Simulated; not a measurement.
# CaO (Fm-3m): Na_Ca, q = −1, part 2 of 2

Wanted: the geometry of Na_Ca at charge −1 in CaO (Fm-3m), and the states that it brings. We take a cell of 54 host atoms with 1 Ca taken out and 1 Na put in.

Plane-wave PAW DFT, r2SCAN; relaxation and single points of a defect supercell at fixed charge in a uniform background.

So far: Starting point; Relaxing the atoms, r2SCAN.

**3. Levels and charges at this geometry**

Level of this step: plane-wave PAW DFT, r2SCAN; single point of a charged defect supercell on the structure relaxed with r2SCAN; PAW set soft_1.

Defect states can disperse in a cell of this size, so the energy is taken again at a 2×2×2 shifted mesh, on the relaxed structure. This run also reports how far each state near the gap is spread.

The sampling is now a 2×2×2 shifted mesh.

File qm1.point/input.yaml:

```yaml
crystal:
  checkpoint: "../qm1.relax.run"
  host: checkpoint
total_charge: -1
basis:
  ecutwfc: 500
  xc_grid: 2
hamiltonian:
  xc: r2scan
  pseudopotentials: { kind: paw, paw: { folder: soft_1 } }
kpoints:
  mp_grid: { grid: [2, 2, 2], shift: [0.5, 0.5, 0.5] }
scf:
  occupations: { method: fermi_dirac, width: 0.01 }
  max_iter: 80
output:
  forces: true
  eigenvalues: true
  charged_corrections:
    epsilon: 3.85
    static_epsilon: 16.67
    defect_position: [0.666667, 0.666667, 0.333333]
  eigenstates: { localisation: true }
  populations: true
  band_densities: [{ bands: [v1, v1] }, { bands: [c1, c1] }]
  write_density: true
  write_potential: true
  volumetric_format: npy
checkpoint:
  read: "../qm1.relax.run"
  write: "../qm1.point.run"
  compress: false
  write_wavefunctions: false
  write_every: 100000
```

Started as:

```sh
dft run input.yaml --threads 8 --pin off --max-ram 15073MiB --backend cpu --events-out ev --progress --plain --runs-dir out
```

Numbers of over 12 decimals in the logs are rounded to 6 here.

What it wrote:

```text
[...]
crystal.checkpoint: the structure is that of <dir>, a `relax` run, at its step 5: its result, under r2scan at a charge of -1 e; 54 atoms read, 0 with a starting moment; crystal.structure_sha256 for this input is
[...]
Crystal: 54 atoms, lattice volume = 744.345 Å³
Basis set: ecut = 500 eV, 18883 PW (Γ), exchange–correlation on 150×150×150 points (8 copies of the dense FFT grid, shifted against one another)
Bands: 270, of which v1, the nominal top of the filled ones, is band 216 counted from 1 (215 counted from 0)
Symmetry: 1 space group operations
[...]
k-points: 4 of 8 (time reversal used)
[...]
SCF iter   6: F=-64295.480677 eV  HF=-64295.480677 eV  |F-HF|=2.21e-8  |Δ(HF+E_count)|=   1.05e-9  Δρ=2.29e-6  dr2=3.01e-8  dr2_τ=4.15e-9  ethr=2.31e-11  ⟨swp⟩=22.2  Hψ=8312  notcnv=0
SCF 1 converged in 6 iterations: F = -64295.480677 eV  dr2 = 3.01e-8
[...]
SCF converged after 6 iterations
Free energy (F): -64295.480677 eV
[...]
Internal energy: -64295.480677 eV  (E = F + TS)
E sigma→0 (E₀):  -64295.480677 eV
Fermi energy:    9.469513 eV
[...]
--- Forces (eV/Å), atoms counted from 1 ---
  atom   1  Ca     0.00381934     0.00155861     0.00104963
  atom   2  O     -0.00029263    -0.00155662    -0.00028611
  [... 6 atoms left out ...]
  atom   9  Ca    -0.00158821     0.00239626     0.00148248
  [... 3 atoms left out ...]
  atom  13  Ca    -0.00193228     0.00140508     0.00234855
  [... 14 atoms left out ...]
  atom  28  O      0.00238459     0.00199775     0.00848799
  [... 3 atoms left out ...]
  atom  32  O      0.00056177     0.00809548     0.00206433
  [... 1 atom left out ...]
  atom  34  O     -0.00715091    -0.00023588    -0.00188361
  [... 9 atoms left out ...]
  atom  44  O      0.01033366    -0.00116325    -0.00088780
  [... 1 atom left out ...]
  atom  46  O      0.00078186    -0.01077022    -0.00252599
  [... 2 atoms left out ...]
  atom  49  Ca    -0.00189518    -0.00047192     0.00081080
  atom  50  O      0.00087939    -0.00319703    -0.01010602
  atom  51  Na     0.00081632     0.00033117     0.00073891
  [... 3 atoms left out ...]
  max |Σ_I F_I| component: 6.74e-2 eV/Å
--- Charged-cell corrections in eV (Makov–Payne, q = -1.000 e, ε = 3.850 of the electrons, 16.670 with the ions) ---
[...]
E_corr1          = +0.595995  (monopole, q²α_M/2εL)
  F Makov-Payne    = n/a  (the rows are of the electrons' constant alone; dft place-levels tells what screens the charge)
[...]
--- Band table (eV) ---
[...]
[... further k-points left out ...]
--- Löwdin populations: 54 sites ---
  site symbol       q [e]
     0     Ca      8.3391
     1      O      7.3713
  [... 6 atoms left out ...]
     8     Ca      8.3349
  [... 3 atoms left out ...]
    12     Ca      8.3349
  [... 14 atoms left out ...]
    27      O      7.3677
  [... 3 atoms left out ...]
    31      O      7.3677
  [... 1 atom left out ...]
    33      O      7.3677
  [... 9 atoms left out ...]
    43      O      7.3677
  [... 1 atom left out ...]
    45      O      7.3677
  [... 2 atoms left out ...]
    48     Ca      8.3349
    49      O      7.3677
    50     Na      8.3316
  [... 3 atoms left out ...]
  spilling = 0.018252 (of n_electrons = 432.000000)
--- Band densities, each state counted as filled ---
  window                                       electrons  max residual (eV)  cut levels
  bands: [v1, v1]                               2.000000             1.4e-9           1
  bands: [c1, c1]                               2.000000             6.4e-5           0
```

It took 85 s on 8 threads of Arm Neoverse N1, shared host; peak memory 4.8 GiB; 11 min of CPU time.

In the SCF lines HF is the Harris–Foulkes energy and dr2 the Hartree energy of the density residual, in eV; the loop may stop once dr2 is under the threshold and the program's other checks hold. Hψ counts applications of the Hamiltonian.

Under r2SCAN at a 2×2×2 shifted mesh the largest force component on this structure is 0.01 eV/Å.

From eigenstates.tsv, first k-point; energies on the run's zero. The participation number counts the atoms that a state is spread over, of 54; bands count from 0.

| spin | band | energy (eV) | occupation | participation | largest share on | share |
| --- | --- | --- | --- | --- | --- | --- |
| both | 210 | 6.907 | 2.00 | 20.5 | O32 | 0.06 |
| both | 211 | 6.929 | 2.00 | 14.5 | O44 | 0.13 |
| both | 212 | 6.929 | 2.00 | 14.4 | O46 | 0.15 |
| both | 213 | 7.027 | 2.00 | 25.8 | O6 | 0.06 |
| both | 214 | 7.191 | 2.00 | 23.7 | O44 | 0.08 |
| both | 215 | 7.191 | 2.00 | 23.7 | O6 | 0.07 |
| both | 216 | 11.971 | 0.00 | 43.7 | Ca5 | 0.04 |
| both | 217 | 11.988 | 0.00 | 43.4 | Ca13 | 0.03 |
| both | 218 | 11.989 | 0.00 | 43.4 | Ca17 | 0.03 |
| both | 219 | 12.487 | 0.00 | 43.1 | Ca7 | 0.04 |
| both | 220 | 12.488 | 0.00 | 43.0 | Ca7 | 0.04 |

Under r2SCAN at the first k-point of a 2×2×2 shifted mesh, the highest filled state is spread over 24 of 54 atoms, and the lowest empty one, 4.78 eV above it, is spread over 44 of 54 atoms.

Löwdin populations of the atoms near the centre, and their excess over far atoms of the same element, which can also hold differences between inequivalent host sites (the log counts sites from 0):

| atom | distance from the centre (Å) | electrons | excess |
| --- | --- | --- | --- |
| Na51 | 0.01 | 8.332 | - |
| O44 | 2.47 | 7.368 | -0.004 |
| O50 | 2.48 | 7.368 | -0.004 |
| O32 | 2.48 | 7.368 | -0.004 |
| O46 | 2.48 | 7.368 | -0.004 |
| O28 | 2.48 | 7.368 | -0.004 |
| O34 | 2.49 | 7.368 | -0.004 |
| Ca13 | 3.35 | 8.335 | -0.004 |

Smooth density of the highest filled band in the ac plane at fractional y = 0.667, through the centre, with atoms of Ca and Na within 0.45 Å of it.

Values in units of 1e-3 Å⁻³, 13 rows by 16 columns, each cell a mean:
```
0.6 0.3 0.3 0.3 0.2 0.2 0.2 0.2 0.4 0.3 0.6 0.7 0.2 0.2 0.1 0.2
0.2 0.2 0.2 0.4 0.3 0.1 0.1 0.1 0.4 0.6 0.2 0.3 0.2 0.1 0.2 0.1
0.2 0.4 0.3 0.1 0.2 0.1 0.2 0.2 0.1 0.2 0.3 0.4 0.7 0.2 0.1 0.1
0.2 0.2 0.3 0.2 0.4 0.4 0.1 0.2 0.1 0.3 0.8 0.4 0.4 0.4 0.2 0.3
0.3 0.2 0.1 0.1 0.2 0.7 0.8 0.3 0.4 0.3 0.6 0.8 0.2 0.1 0.1 0.2
0.2 0.1 0.1 0.2 0.2 0.2 0.6 0.3 0.8 1.0 0.5 0.5 0.2 0.1 0.2 0.1
0.2 0.5 0.2 0.1 0.2 0.2 0.7 0.6 0.4 0.7 0.6 0.9 1.1 0.3 0.1 0.1
0.3 0.5 0.6 0.2 0.4 0.4 0.6 1.1 0.6 0.2 0.3 0.5 1.3 1.0 0.3 0.5
0.9 0.4 0.2 0.2 0.7 0.8 0.5 0.6 0.6 0.2 1.0 0.5 0.4 0.7 0.5 0.6
0.5 0.3 0.3 0.6 0.4 0.4 0.4 0.5 1.2 1.0 0.3 0.3 0.3 0.8 0.9 0.3
0.2 0.1 0.1 0.4 0.5 0.2 0.1 0.1 0.6 1.2 0.7 0.7 0.6 0.4 0.7 0.5
0.1 0.2 0.2 0.1 0.2 0.1 0.1 0.2 0.1 0.3 0.5 0.7 1.1 0.6 0.4 0.5
0.4 0.1 0.1 0.1 0.3 0.2 0.1 0.1 0.1 0.4 0.8 0.4 0.4 0.4 0.4 1.1
```
Columns run along a (10.2 Å), rows up along c (10.2 Å). Atoms in or near the plane, at fractional coordinates: Ca at (0.00, 0.00), Ca at (0.00, 0.33), Ca at (0.00, 0.67), Ca at (0.33, 0.00), Ca at (0.34, 0.33), Ca at (0.34, 0.66), Ca at (0.67, 0.00), Na at (0.67, 0.33), Ca at (0.67, 0.66).

Smooth density of the lowest empty band in the ac plane at fractional y = 0.667, through the centre, with atoms of Ca and Na within 0.45 Å of it.

Ten steps, logarithmic in the rise over the least value, from '_' (0.00 × 1e-2 Å⁻³) to '@' (1.15 × 1e-2 Å⁻³), each cell a mean:
```
@@@@@@%%######%%@@@@@@@@@@########%%@@@@@@@@%%##****##%%@@
@@@@%%##########%%@@@@@@%%############%%@@@@%%**********%%
##%%##******##########%%##########******##%%####**********
######********######**********######******######**********
########******######************######******##############
%%########**####%%%%##**********##%%%%##############%%%%%%
@@@@%%########%%@@@@@@##********##@@@@@@%%##########%%@@@@
@@@@@@########@@@@@@@@@@%%##**####@@@@@@@@@@########%%@@@@
@@@@@@%%##****##%%@@@@@@@@########%%@@@@@@@@%%##**####@@@@
@@@@@@%%##******##%%@@%%%%####****####%%@@@@%%******####%%
##%%%%####********##%%%%##**************##%%####******####
########************####**++++==++====++**######**********
##############****######**++====------==++****######**####
%%############%%%%%%%%##**++==--::....::--++****####%%%%%%
@@%%##****####@@@@@@@@%%**++==--::..____..--==++**##@@@@@@
@@@@%%********%%@@@@@@%%##**++==::..______..--==++**%%@@@@
@@@@@@##******##%%@@@@@@@@##**++==::..______::--==++**%%@@
@@@@@@%%####**####%%@@@@@@%%##**++==--......::--==++**##%%
################################**++==--::::::--==++**####
**********##########**********####**++============++**####
##**********##########**********######**++++++++++++**####
%%**********##%%@@%%%%##********##%%%%##************##%%@@
@@%%##****####@@@@@@@@%%##******##@@@@@@%%%%########%%@@@@
@@@@%%##**####@@@@@@@@@@%%##**####@@@@@@@@@@%%######%%@@@@
```
Columns run along a (10.2 Å), rows up along c (10.2 Å). Atoms in or near the plane, at fractional coordinates: Ca at (0.00, 0.00), Ca at (0.00, 0.33), Ca at (0.00, 0.67), Ca at (0.33, 0.00), Ca at (0.34, 0.33), Ca at (0.34, 0.66), Ca at (0.67, 0.00), Na at (0.67, 0.33), Ca at (0.67, 0.66).

Valence density in the ac plane at fractional y = 0.667, through the centre, with atoms of Ca and Na within 0.45 Å of it. It is the smooth field of the valence electrons, not physical close to the nuclei.

Ten steps, logarithmic in the rise over the least value, from '_' (0 e/Å³) to '@' (20 e/Å³), each cell a mean:
```
##**==..______..==**##**==..______::++**##++--______..==**
==++==..________..==++++--..________::==++==::________..--
......______________..::..______________......____________
__________________________________________________________
______________________________________________________..__
::..________..::----..__________..----::..__________::----
++==..______..==****++--________::++****==..______..--++**
##**--..____..--**####++::______::++####**==..______--++##
##**++::______..==**##**==..______--++####++--______..==**
++++==::________..==++++--..________::==++==--________..--
..::....____________..::..____________..::::..____________
__________________________________________________________
________________..____________________________________..__
::__________..::----::____________..::..__________..::----
++--..______..==****++--__________==####--________..--++**
##**--______..--**####**--________==%%@@%%--________--**##
##**==..______..==**##**==..______..++%%%%++..______..==**
++++==..________..--++++--..__________--==--..________..--
..::..______________..::..________________________________
__________________________________________________________
__________________________________....________________..__
::..________..::----::__________..--==--..________..::====
**==..______..==****++--________::++****++::______..--****
##**--______..==**####++::______..++######==::______--**##
```
Columns run along a (10.2 Å), rows up along c (10.2 Å). Atoms in or near the plane, at fractional coordinates: Ca at (0.00, 0.00), Ca at (0.00, 0.33), Ca at (0.00, 0.67), Ca at (0.33, 0.00), Ca at (0.34, 0.33), Ca at (0.34, 0.66), Ca at (0.67, 0.00), Na at (0.67, 0.33), Ca at (0.67, 0.66).

From the caveats of place-levels on the r2SCAN run of this state at a 2×2×2 shifted mesh, each cut to its opening words:

- charge −1: it parts from the run at its places by a charge that spreads by about 4 Å along one vector (1.4 Å or more is wide), by its potential at epsilon 3.85, taken for [...]
- charge −1: its alignment with the host at atomic sites is doubtful: the cell is too small to show whether the defect's potential has decayed: take a larger one

**4. Summary of results**

| Quantity | Value |
| --- | --- |
| charge | −1 |
| total moment | none, the run has no spin polarisation |
| energy gained in the first finished relaxation of this state as set up | 0.75 eV, from the randomly displaced start |
| largest displacement from the ideal sites | 0.08 Å |
| neighbours of Na51 | O 2.48, O 2.48, O 2.48, O 2.48, O 2.48, O 2.48 Å |
| move of Na51 off its site | 0.00 Å |
| highest filled state at the first k-point | spread over 24 of 54 atoms |
| lowest empty state at the first k-point | 4.78 eV above it, spread over 44 of 54 atoms |

What this shows: At charge −1 the cell relaxes by 0.75 eV from its start (a figure that depends in part on that start) in its first finished relaxation; after the last one (r2SCAN) atoms stand up to 0.08 Å from the ideal sites; at the first k-point the highest filled state is spread over 24 of 54 atoms and the lowest empty one lies 4.78 eV above it. place-levels (r2SCAN) holds charge −1 at 0 μB, and puts (0/−1) at 0.04 eV above the valence top, with a gap of 4.20 eV. The energy fell by 0.754 eV from the randomly displaced start; against the sites as typed, O44 ends farthest off, by 0.08 Å, once the mean shift is taken out. Against a neutral run at the same places, place-levels reads the difference in charge as wide (3.96 Å where it is widest against the cell, wide from 1.44 Å); the carrier so read can be that of either run. Keep in mind: r2SCAN makes the gap too small and tends to spread out bound carriers.

[Logs are printed without paths, hosts, clocks, repeated set-up lines and the standing remarks that a program may print on its own settings, such as how far it seeks lower states.]

[Hosts, paths, dates, database ids (printed as entryN), source tags and the programs' standing remarks are cut or masked in the printed files.]

[A defect's name tells the site on which it was built; relaxed atoms can leave that site.]

[For some hosts the program warned that the k-mesh of the response run may be too coarse for force constants and the static dielectric constant; such warnings are not shown here.]
